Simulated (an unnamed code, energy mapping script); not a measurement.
**BaMn2As2: energy mapping under PBEsol**

Wanted: the magnetic order of BaMn2As2, its couplings and an estimate of its ordering temperature, by PBEsol.

Main program and level: unnamed code; PBEsol; plane waves, collinear spin, no spin–orbit coupling.

In doubt: warnings of the run leave room for a lower electronic state (steps 2, 4, 5, 6), so energies may not be the lowest and differences between runs may mislead.

## (1) Set-up

It takes space group I4/mmm (No. 139, tetragonal). Conventional cell: a = 4.264 Å, b = 4.264 Å, c = 13.381 Å, α = 90.00°, β = 90.00°, γ = 90.00°. Nearest to Ba lie 8 As at 3.54 Å. Nearest to Mn lie 4 As at 2.61 Å. Nearest to As lie 4 Mn at 2.61 Å and 4 Ba at 3.54 Å. Farther neighbours are not listed.

The cell comes from a database of computed structures, and need not be the one that the compound takes in experiment.

A plain semilocal functional is the cheapest rung. It tends to spread open shells too far.

## (2) Parallel start in cell A (5 atoms)

The parallel order is the zero of energy for this cell and mesh.

input.yaml reads:

```yaml
crystal:
  lattice:
    - [0.0, -4.26367951, 0.0]
    - [4.26367951, 0.0, 0.0]
    - [-2.131839755, 2.131839755, 6.690485524]
  atoms:
    - { symbol: Ba, position: [0.0, 0.0, 0.0] }
    - { symbol: Mn, position: [0.75, 0.25, 0.5], spin: 3.5 }
    - { symbol: Mn, position: [0.25, 0.75, 0.5], spin: 3.5 }
    - { symbol: As, position: [0.63807672, 0.63807672, 0.27615344] }
    - { symbol: As, position: [0.36192328, 0.36192328, 0.72384656] }
magnetization:
  spin_polarized: true
kpoints:
  mp_grid: { grid: [7, 7, 7] }
hamiltonian:
  xc: pbesol
scf:
  occupations: { method: fermi_dirac, width: 0.1 }
output:
  eigenvalues: true
```

Launch:

```sh
> dft run input.yaml --threads 4 --pin off --max-ram 8192MiB --backend cpu --events-out ev --progress --plain --runs-dir out
```

Numbers of over 12 decimals in the logs are rounded to 6 here.

The program printed:

```text
Engine: dft, aarch64-unknown-linux-gnu
Pseudopotentials: kind: paw
Pseudopotential: Ba, paw, valence charge 10, recommended cutoff 420 eV (normal), Ba.paw
Pseudopotential: Mn, paw, valence charge 15, recommended cutoff 420 eV (normal), Mn.paw
Pseudopotential: As, paw, valence charge 15, recommended cutoff 420 eV (normal), As.paw
Functional definition: PBEsol
  exchange = pbesol_x
  correlation = pbesol_c
Crystal: 5 atoms, lattice volume = 121.626 Å³
Basis set: ecut = 420 eV, 2383 PW (Γ)
Bands: 47, of which v1, the nominal top of the filled ones, is band 35 counted from 1 (34 counted from 0)
Symmetry: 16 space group operations
Space group: I4/mmm (ITA 139), of the structure as read, at distance tolerance 5.0e-5 Å
Magnetic group: BNS 139.531 (UNI 1191), of the structure as read, at distance tolerance 5.0e-5 Å
k-points: 40 of 343
Non-local potential: Ba, projectors of the file, l = 0: 3, l = 1: 2, l = 2: 2, l = 3: 2
Non-local potential: Mn, projectors of the file, l = 0: 3, l = 1: 2, l = 2: 3, l = 3: 1
Non-local potential: As, projectors of the file, l = 0: 2, l = 1: 2, l = 2: 3, l = 3: 1
PAW form: soft (Blöchl's): semilocal exchange-correlation on the pseudo side does not see the compensation charge
PAW frozen core: Ba, regenerated for the run's functional, and the local potential with it (the file was generated under x = pbe(κ = 0.804, μ = 0.219515), c = pbe(β = 0.066725))
PAW frozen core: Mn, regenerated for the run's functional, and the local potential with it (the file was generated under x = pbe(κ = 0.804, μ = 0.219515), c = pbe(β = 0.066725))
PAW frozen core: As, regenerated for the run's functional, and the local potential with it (the file was generated under x = pbe(κ = 0.804, μ = 0.219515), c = pbe(β = 0.066725))
PAW one-centre angular grid: Ba, 194 points (default); XC on 64 Gauss nodes
PAW one-centre angular grid: Mn, 590 points (default); XC on 64 Gauss nodes
PAW one-centre angular grid: As, 590 points (default); XC on 64 Gauss nodes
Initial density: superposition of atomic densities (chi_scale 0.1, normalization cell, long waves kept (reshape's long-wave potential 0.03 eV rms))
Starting moments: Σ|m| = 7 μB on 2 of 5 sites
Initial wavefunctions: pseudopotential atomic-orbital guess
Functional: x = pbesol(κ = 0.804, μ = 0.123457), c = pbesol(β = 0.046)
SCF iter   1: F=—  HF=-23228.097900 eV  |F-HF|=—  |Δ(HF+E_count)|=         —  Δρ=4.10e-2 (↑4.10e-2 ↓2.39e-2)  dr2=3.62e0  dr2_m=7.95e-1  M=7.813 μB ∫|m|=8.144 μB  β_m=0.30  ethr=3.10e-3  ⟨swp⟩=10.5  Hψ=17854  notcnv=0  defer=10
Mixer restart at iter 1: flushing history
preconditioner: auto → Kerker (q_TF=auto, 2.488 Å⁻¹)  [metal: Δε(μ)=0.003 eV  Ē_g=8.170 eV  σ=0.100 eV  W_gap=0.01  n_scr=32 (ndim 8)  ℏωp=19.0 eV  f_vac=0.000  D(μ)=5.13/eV (n_scr^D=32)]
spin=Collinear: Kerker preconditioning applied to the charge; magnetization (m = ρ↑ − ρ↓) channel mixes plain (no charge-response kernel on spin).
SCF iter   2: F=—  HF=-23228.103672 eV  |F-HF|=—  |Δ(HF+E_count)|=   5.77e-3  Δρ=2.60e-2 (↑2.60e-2 ↓1.68e-2)  dr2=1.93e0  dr2_m=3.08e-1  M=7.773 μB ∫|m|=8.114 μB  β_m=0.57  ethr=3.10e-3  ⟨swp⟩=3.0  Hψ=5456  notcnv=0  defer=64
SCF iter   3: F=—  HF=-23228.145544 eV  |F-HF|=—  |Δ(HF+E_count)|=   4.19e-2  Δρ=5.59e-3 (↑5.59e-3 ↓5.20e-3)  dr2=1.97e-1  dr2_m=2.31e-3  M=7.738 μB ∫|m|=8.107 μB  β_m=0.60  ethr=2.75e-3  ⟨swp⟩=4.0  Hψ=6412  notcnv=0  defer=65
SCF iter   4: F=—  HF=-23228.137273 eV  |F-HF|=—  |Δ(HF+E_count)|=         —  Δρ=4.13e-3 (↑4.13e-3 ↓3.14e-3)  dr2=3.00e-2  dr2_m=8.96e-3  M=7.678 μB ∫|m|=8.069 μB  β_m=0.60  ethr=2.82e-4  ⟨swp⟩=3.2  Hψ=7584  notcnv=0  defer=91
Mixer restart at iter 4: flushing history
SCF iter   5: F=—  HF=-23228.133738 eV  |F-HF|=—  |Δ(HF+E_count)|=   3.53e-3  Δρ=1.55e-3 (↑1.18e-3 ↓1.55e-3)  dr2=1.37e-2  dr2_m=2.84e-4  M=7.718 μB ∫|m|=8.099 μB  β_m=0.74  ethr=4.29e-5  ⟨swp⟩=2.1  Hψ=6187  notcnv=0  defer=91
SCF iter   6: F=—  HF=-23228.134997 eV  |F-HF|=—  |Δ(HF+E_count)|=   1.26e-3  Δρ=1.42e-3 (↑1.42e-3 ↓1.11e-3)  dr2=6.29e-3  dr2_m=6.57e-5  M=7.749 μB ∫|m|=8.123 μB  β_m=0.70  ethr=1.95e-5  ⟨swp⟩=2.3  Hψ=5564  notcnv=0  defer=91
SCF iter   7: F=—  HF=-23228.136141 eV  |F-HF|=—  |Δ(HF+E_count)|=   1.14e-3  Δρ=8.55e-4 (↑8.26e-4 ↓8.55e-4)  dr2=1.19e-3  dr2_m=6.39e-4  M=7.786 μB ∫|m|=8.152 μB  β_m=0.85  ethr=8.99e-6  ⟨swp⟩=2.0  Hψ=7008  notcnv=0  defer=91
SCF iter   8: F=—  HF=-23228.136144 eV  |F-HF|=—  |Δ(HF+E_count)|=   2.89e-6  Δρ=2.88e-4 (↑1.93e-4 ↓2.88e-4)  dr2=2.90e-4  dr2_m=4.25e-6  M=7.802 μB ∫|m|=8.167 μB  β_m=0.92  ethr=1.71e-6  ⟨swp⟩=2.0  Hψ=5522  notcnv=0  defer=91
SCF iter   9: F=—  HF=-23228.136175 eV  |F-HF|=—  |Δ(HF+E_count)|=   3.07e-5  Δρ=1.20e-4 (↑5.11e-5 ↓1.20e-4)  dr2=2.03e-5  dr2_m=6.27e-6  M=7.797 μB ∫|m|=8.163 μB  β_m=0.96  ethr=4.15e-7  ⟨swp⟩=2.2  Hψ=6177  notcnv=0  defer=91
SCF iter  10: F=—  HF=-23228.136182 eV  |F-HF|=—  |Δ(HF+E_count)|=   7.58e-6  Δρ=2.28e-5 (↑2.08e-5 ↓2.28e-5)  dr2=8.32e-7  dr2_m=4.19e-7  M=7.795 μB ∫|m|=8.161 μB  β_m=0.81  ethr=2.90e-8  ⟨swp⟩=2.0  Hψ=6115  notcnv=0  defer=91
SCF iter  11: F=—  HF=-23228.136182 eV  |F-HF|=—  |Δ(HF+E_count)|=   7.45e-7  Δρ=5.67e-6 (↑4.67e-6 ↓5.67e-6)  dr2=9.84e-8  dr2_m=5.03e-9  M=7.794 μB ∫|m|=8.161 μB  β_m=0.85  ethr=1.19e-9  ⟨swp⟩=2.0  Hψ=6455  notcnv=0  defer=91
SCF iter  12: F=-23228.136182 eV  HF=-23228.136182 eV  |F-HF|=1.40e-8  |Δ(HF+E_count)|=   6.17e-8  Δρ=2.67e-6 (↑2.67e-6 ↓2.11e-6)  dr2=3.24e-8  dr2_m=6.26e-10  M=7.794 μB ∫|m|=8.161 μB  ethr=1.41e-10  ⟨swp⟩=9.9  Hψ=14944  notcnv=0
SCF 1 converged in 12 iterations: F = -23228.136182 eV  dr2 = 3.24e-8
  greatest PAW one-centre occupation: 1.002 electrons in one spin orbital (limit 2), on the Mn atom at site 2 (counted from 0), in its partial waves of l = 1
WARN: an SCF from antiferromagnetic starting moments (0.00, -3.68, 3.68, 0.00, 0.00 Bohr magnetons, atom by atom) was not made, by what the run has read of turns of its moments that order reads lower: the deck asks for what bars it, or types moments that do (magnetization.spin_polarized, in the input reference, names some of the keys), or the run goes by scf.lower_state_search: light, the default, which as a rule tries one only behind a close that has lost an order of both signs, or on which an open d or half-filled 4f shell of a PAW file has lost a moment that was set nearer to Hund's than to what is left; [rest of the remark cut]
SCF converged after 12 iterations
Magnetization: 7.7942 μB (38.8971 up, 31.1029 down)
Absolute magnetization: 8.1634 μB (∫|ρ↑−ρ↓|, with the PAW one-centre terms)
Spin contamination: 0.2406 ħ² per cell (⟨S²⟩ above its minimum at these occupations)
Per-site moments (μB) at R_I (Å): [(0.051774, 1.458589), (3.599205, 1.074693), (3.599205, 1.074693), (-0.060744, 1.074693), (-0.060744, 1.074693)]
Free energy (F): -23228.136182 eV
Harris-Foulkes:  -23228.136182 eV  (|F-HF|=1.40e-8)
Internal energy: -23227.985301 eV  (E = F + TS)
E sigma→0 (E₀):  -23228.060741 eV
Entropy (-TS):   -0.150881 eV (-30.176 meV/atom)
Fermi energy:    10.127333 eV
--- Per-component energies (eV) ---
  E_band       = -1117.448330
  E_kinetic    = 974.614532
  E_local      = -10061.263638  (includes V_loc(G=0)·N_el)
  E_nonlocal   = -777.467674
  E_hartree    = 4754.923642
  E_xc         = -544.650564
  E_vxc        = -577.278019  (∫ρ·V_xc dr)
  E_paw        = -11277.288978  (= ΣΔE_a)
  E_vpaw       = -185.888907  (= ΣTr[D̂ρ^β])
  E_aug_tail   = -0.000008  (compensation charges beyond the density's cutoff)
  E_ewald      = -6299.276204
  E_core_change = 2.423591  (= ΣΔE_core)
  E_smearing   = -0.150881  (= −TS)
  E_closure    = 0.000000  (closes the sum)
  Σ components = -23228.136182   (vs F -23228.136182, Δ=0.00e0)
--- Band table (eV; the first three rows and the last of 80) ---
  k-point 0 ↑: bands = [... 31 lower, 7.7783, 7.8151, 8.4362, 8.7707, 8.7707, 9.0044, 10.5138, 11.0781, ... 8 higher]
  k-point 1 ↑: bands = [... 31 lower, 7.7626, 7.8725, 8.4363, 8.8020, 8.8020, 9.0044, 10.5569, 10.7494, ... 8 higher]
  k-point 2 ↑: bands = [... 31 lower, 7.7285, 8.0639, 8.4366, 8.8753, 8.8753, 9.0044, 9.8946, 10.6530, ... 8 higher]
  k-point 39 ↓: bands = [... 31 lower, 10.1175, 10.2099, 10.2802, 11.2694, 11.3598, 11.5018, 11.5520, 12.4527, ... 8 higher]
```

Wall time 8.4 s (4 threads of Arm Neoverse V2, shared host); peak memory 0.69 GiB; 32 s of CPU time.

Spin moment in the sphere by atom:

| atom | spin moment in the sphere (μB) |
| --- | --- |
| Ba1 | 0.05 |
| Mn2 | 3.60 |
| Mn3 | 3.60 |
| As4 | -0.06 |
| As5 | -0.06 |

The run ends ferromagnetic.

## (3) Run 2 (compensated +−; cell A, 5 atoms)

This order reverses 4 of the 4 neighbours at 3.02 Å, 0 of the 4 neighbours at 4.26 Å and 0 of the 4 neighbours at 6.03 Å, counted for an average magnetic atom.

input.yaml, as its differences from that of step 2:

```diff
@@ -8,3 +8,3 @@
     - { symbol: Mn, position: [0.75, 0.25, 0.5], spin: 3.5 }
-    - { symbol: Mn, position: [0.25, 0.75, 0.5], spin: 3.5 }
+    - { symbol: Mn, position: [0.25, 0.75, 0.5], spin: -3.5 }
     - { symbol: As, position: [0.63807672, 0.63807672, 0.27615344] }
```

The program printed:

```text
[...]
Crystal: 5 atoms, lattice volume = 121.626 Å³
Basis set: ecut = 420 eV, 2383 PW (Γ)
Bands: 47, of which v1, the nominal top of the filled ones, is band 35 counted from 1 (34 counted from 0)
Symmetry: 8 space group operations
[...]
k-points: 40 of 343 (time reversal used)
[...]
Starting moments: Σ|m| = 7 μB on 2 of 5 sites
Starting magnetic order: antiferromagnet; an inversion exchanges its spin sublattices: spin-degenerate at every k-point
[...]
SCF iter   1: F=—  HF=-23228.582424 eV  |F-HF|=—  |Δ(HF+E_count)|=         —  Δρ=3.22e-2 (↑3.22e-2 ↓3.22e-2)  dr2=2.76e0  dr2_m=7.62e-1  M=0.000 μB ∫|m|=8.076 μB  β_m=0.30  ethr=3.10e-3  ⟨swp⟩=9.7  Hψ=17638  notcnv=0  defer=39
[...]
SCF iter  13: F=-23228.831404 eV  HF=-23228.831404 eV  |F-HF|=9.31e-10  |Δ(HF+E_count)|=   1.46e-9  Δρ=4.12e-7 (↑3.68e-7 ↓4.12e-7)  dr2=1.06e-9  dr2_m=9.41e-12  M=-0.000 μB ∫|m|=8.205 μB  ethr=6.48e-11  ⟨swp⟩=10.5  Hψ=14074  notcnv=0
SCF 1 converged in 13 iterations: F = -23228.831404 eV  dr2 = 1.06e-9
[...]
SCF converged after 13 iterations
Magnetization: -0.0000 μB (35.0000 up, 35.0000 down)
Absolute magnetization: 8.2101 μB (∫|ρ↑−ρ↓|, with the PAW one-centre terms)
[...]
Per-site moments (μB) at R_I (Å): [(2.4452960727362433e-8, 1.458589), (3.670782, 1.074693), (-3.670782, 1.074693), (2.9778036874999645e-7, 1.074693), (2.977803685811536e-7, 1.074693)]
Free energy (F): -23228.831404 eV
[...]
Internal energy: -23228.811447 eV  (E = F + TS)
E sigma→0 (E₀):  -23228.821425 eV
Entropy (-TS):   -0.019957 eV (-3.991 meV/atom)
Fermi energy:    10.185149 eV
[...]
--- Band table (eV; the first three rows and the last of 80) ---
  k-point 0 ↑: bands = [... 31 lower, 8.0121, 9.8250, 9.8250, 10.0762, 10.6347, 10.6970, 11.4184, 11.5847, ... 8 higher]
  k-point 1 ↑: bands = [... 31 lower, 8.0308, 9.8311, 9.8311, 9.8955, 10.3830, 10.9926, 11.4191, 11.5330, ... 8 higher]
  k-point 2 ↑: bands = [... 31 lower, 8.0714, 9.4268, 9.8461, 9.8461, 10.2769, 10.8979, 11.4207, 11.4692, ... 8 higher]
  k-point 39 ↓: bands = [... 31 lower, 7.7624, 8.2068, 8.3933, 9.0354, 10.3877, 10.8276, 11.2607, 11.4715, ... 8 higher]
```

The job ended after 15 s (4 threads; peak memory 0.67 GiB).

Spin moment in the sphere by atom:

| atom | spin moment in the sphere (μB) |
| --- | --- |
| Ba1 | 0.00 |
| Mn2 | 3.67 |
| Mn3 | -3.67 |
| As4 | 0.00 |
| As5 | 0.00 |

The run ends antiferromagnetic, 380.34 meV a magnetic atom below the parallel order of its cell (energies taken at zero occupation width, not the printed F).

## (4) Run 3 (parallel; cell B, 10 atoms)

The parallel order again, as the reference for this cell.

input.yaml reads:

```yaml
crystal:
  lattice:
    - [4.26367951, 0.0, 0.0]
    - [-2.131839755, 2.131839755, 6.690485524]
    - [0.0, -8.52735902, 0.0]
  atoms:
    - { symbol: Ba, position: [0.0, 0.0, 0.5] }
    - { symbol: Ba, position: [0.0, 0.0, 0.0] }
    - { symbol: Mn, position: [0.25, 0.5, 0.375], spin: 3.5 }
    - { symbol: Mn, position: [0.25, 0.5, 0.875], spin: 3.5 }
    - { symbol: Mn, position: [0.75, 0.5, 0.625], spin: 3.5 }
    - { symbol: Mn, position: [0.75, 0.5, 0.125], spin: 3.5 }
    - { symbol: As, position: [0.63807672, 0.27615344, 0.81903836] }
    - { symbol: As, position: [0.63807672, 0.27615344, 0.31903836] }
    - { symbol: As, position: [0.36192328, 0.72384656, 0.68096164] }
    - { symbol: As, position: [0.36192328, 0.72384656, 0.18096164] }
magnetization:
  spin_polarized: true
kpoints:
  mp_grid: { grid: [7, 7, 4] }
hamiltonian:
  xc: pbesol
scf:
  occupations: { method: fermi_dirac, width: 0.1 }
output:
  eigenvalues: true
```

The program printed:

```text
[...]
Crystal: 10 atoms, lattice volume = 243.252 Å³
Basis set: ecut = 420 eV, 4767 PW (Γ)
Bands: 93, of which v1, the nominal top of the filled ones, is band 70 counted from 1 (69 counted from 0)
Symmetry: 8 space group operations
[...]
k-points: 60 of 196
[...]
Starting moments: Σ|m| = 14 μB on 4 of 10 sites
[...]
k-point 0 ↑: bands = [... 66 lower, 7.7874, 7.8169, 7.9793, 8.4395, 8.7730, 8.7732, 9.0083, 9.8290, ... 19 higher]
  k-point 1 ↑: bands = [... 66 lower, 7.9651, 7.9903, 8.0164, 8.3804, 8.5127, 8.5639, 9.2674, 9.4037, ... 19 higher]
  k-point 2 ↑: bands = [... 66 lower, 8.1345, 8.1345, 8.2080, 8.2080, 8.2824, 8.2824, 9.4525, 9.4525, ... 19 higher]
  k-point 59 ↓: bands = [... 66 lower, 10.5742, 10.8903, 11.1086, 11.2021, 11.3355, 11.3614, 11.4148, 11.4898, ... 19 higher]
[key lines of the parts left out:]
SCF converged after 14 iterations
Magnetization: 15.5655 μB (77.7828 up, 62.2172 down)
Free energy (F): -46456.271101 eV
Fermi energy:    10.129239 eV
```

It took 59 s on 4 threads; peak memory 2 GiB; 3.9 min of CPU time.

The run ends ferromagnetic. For each magnetic atom its energy differs from the parallel run of the first cell by 0.49 meV, an error that one common reference would have brought in.

## (5) Run 4 (compensated +−+−; cell B, 10 atoms)

This order reverses 2 of the 4 neighbours at 3.02 Å, 2 of the 4 neighbours at 4.26 Å and 4 of the 4 neighbours at 6.03 Å, counted for an average magnetic atom.

input.yaml, as its differences from that of step 4:

```diff
@@ -9,5 +9,5 @@
     - { symbol: Mn, position: [0.25, 0.5, 0.375], spin: 3.5 }
-    - { symbol: Mn, position: [0.25, 0.5, 0.875], spin: 3.5 }
+    - { symbol: Mn, position: [0.25, 0.5, 0.875], spin: -3.5 }
     - { symbol: Mn, position: [0.75, 0.5, 0.625], spin: 3.5 }
-    - { symbol: Mn, position: [0.75, 0.5, 0.125], spin: 3.5 }
+    - { symbol: Mn, position: [0.75, 0.5, 0.125], spin: -3.5 }
     - { symbol: As, position: [0.63807672, 0.27615344, 0.81903836] }
```

The program printed:

```text
[...]
Crystal: 10 atoms, lattice volume = 243.252 Å³
Basis set: ecut = 420 eV, 4767 PW (Γ)
Bands: 93, of which v1, the nominal top of the filled ones, is band 70 counted from 1 (69 counted from 0)
Symmetry: 4 space group operations
[...]
k-points: 60 of 196
[...]
Starting moments: Σ|m| = 14 μB on 4 of 10 sites
[...]
k-point 0 ↑: bands = [... 66 lower, 9.2259, 9.3890, 10.2896, 10.4614, 10.5132, 10.6639, 10.8944, 11.0136, ... 19 higher]
  k-point 1 ↑: bands = [... 66 lower, 9.1579, 9.2877, 10.2243, 10.3568, 10.5330, 10.7703, 10.8949, 11.0604, ... 19 higher]
  k-point 2 ↑: bands = [... 66 lower, 9.2458, 9.2508, 10.2066, 10.2289, 10.5704, 10.8483, 11.0463, 11.0802, ... 19 higher]
  k-point 59 ↓: bands = [... 66 lower, 8.8628, 9.0852, 9.2315, 9.6463, 10.2642, 10.4458, 10.8325, 10.9075, ... 19 higher]
[key lines of the parts left out:]
SCF converged after 12 iterations
Magnetization: 0.0000 μB (70.0000 up, 70.0000 down)
Free energy (F): -46457.026990 eV
Fermi energy:    10.155448 eV
```

Elapsed: 36 s, on 4 threads; peak memory 1.9 GiB; 2.3 min of CPU time.

The run ends antiferromagnetic, 204.95 meV a magnetic atom below the parallel order of its cell (energies taken at zero occupation width, not the printed F).

## (6) Run 5 (parallel; cell C, 10 atoms)

The parallel order again, as the reference for this cell.

This run holds the same structure in another cell (a 4.264 → 6.030 Å, b 7.338 → 6.030 Å, c 8.527 → 7.338 Å, α 106.9 → 90.0°, β 90.0 → 114.3°, γ 106.9 → 90.0°).

input.yaml reads:

```yaml
crystal:
  lattice:
    - [-4.26367951, 4.26367951, 0.0]
    - [4.26367951, 4.26367951, 0.0]
    - [2.131839755, -2.131839755, -6.690485524]
  atoms:
    - { symbol: Ba, position: [0.0, 0.0, 0.0] }
    - { symbol: Ba, position: [0.5, 0.5, 0.0] }
    - { symbol: Mn, position: [0.0, 0.25, 0.5], spin: 3.5 }
    - { symbol: Mn, position: [0.5, 0.75, 0.5], spin: 3.5 }
    - { symbol: Mn, position: [0.5, 0.25, 0.5], spin: 3.5 }
    - { symbol: Mn, position: [0.0, 0.75, 0.5], spin: 3.5 }
    - { symbol: As, position: [0.36192328, 0.0, 0.72384656] }
    - { symbol: As, position: [0.86192328, 0.5, 0.72384656] }
    - { symbol: As, position: [0.63807672, 0.0, 0.27615344] }
    - { symbol: As, position: [0.13807672, 0.5, 0.27615344] }
magnetization:
  spin_polarized: true
kpoints:
  mp_grid: { grid: [6, 5, 6] }
hamiltonian:
  xc: pbesol
scf:
  occupations: { method: fermi_dirac, width: 0.1 }
output:
  eigenvalues: true
```

The program printed:

```text
[...]
Crystal: 10 atoms, lattice volume = 243.252 Å³
Basis set: ecut = 420 eV, 4769 PW (Γ)
Bands: 93, of which v1, the nominal top of the filled ones, is band 70 counted from 1 (69 counted from 0)
Symmetry: 16 space group operations
[...]
k-points: 39 of 180
[...]
Starting moments: Σ|m| = 14 μB on 4 of 10 sites
[...]
k-point 0 ↑: bands = [... 66 lower, 8.1455, 8.1461, 8.2204, 8.4485, 8.5460, 8.5466, 8.7792, 8.7793, ... 19 higher]
  k-point 1 ↑: bands = [... 66 lower, 8.1456, 8.1460, 8.2888, 8.4487, 8.4497, 8.4762, 8.8208, 8.8209, ... 19 higher]
  k-point 2 ↑: bands = [... 66 lower, 8.1459, 8.1723, 8.2888, 8.4490, 8.4497, 8.4763, 8.9087, 8.9087, ... 19 higher]
  k-point 38 ↓: bands = [... 66 lower, 10.8910, 10.9376, 11.0035, 11.0815, 11.1047, 11.1760, 11.3638, 11.4841, ... 19 higher]
[key lines of the parts left out:]
SCF converged after 14 iterations
Magnetization: 15.5057 μB (77.7528 up, 62.2472 down)
Free energy (F): -46456.274937 eV
Fermi energy:    10.134749 eV
```

It took 37 s on 4 threads; peak memory 1.6 GiB; 2.4 min of CPU time.

The run ends ferromagnetic. For each magnetic atom its energy differs from the parallel run of the first cell by -1.05 meV, an error that one common reference would have brought in.

(Continued in part 2 of 2.)

[Logs and program files are shortened in this print: banners, set-up blocks, solver, clock and traceback lines can be left out without a mark of their own.]

[Logs are printed without paths, hosts, clocks, repeated set-up lines and the standing remarks that a program may print on its own settings, such as how far it seeks lower states.]

[Hosts, paths, dates, database ids (printed as entryN), source tags and the programs' standing remarks are cut or masked in the printed files.]

[Where a cell is said to come from a database of computed structures, the database is the Materials Project.]
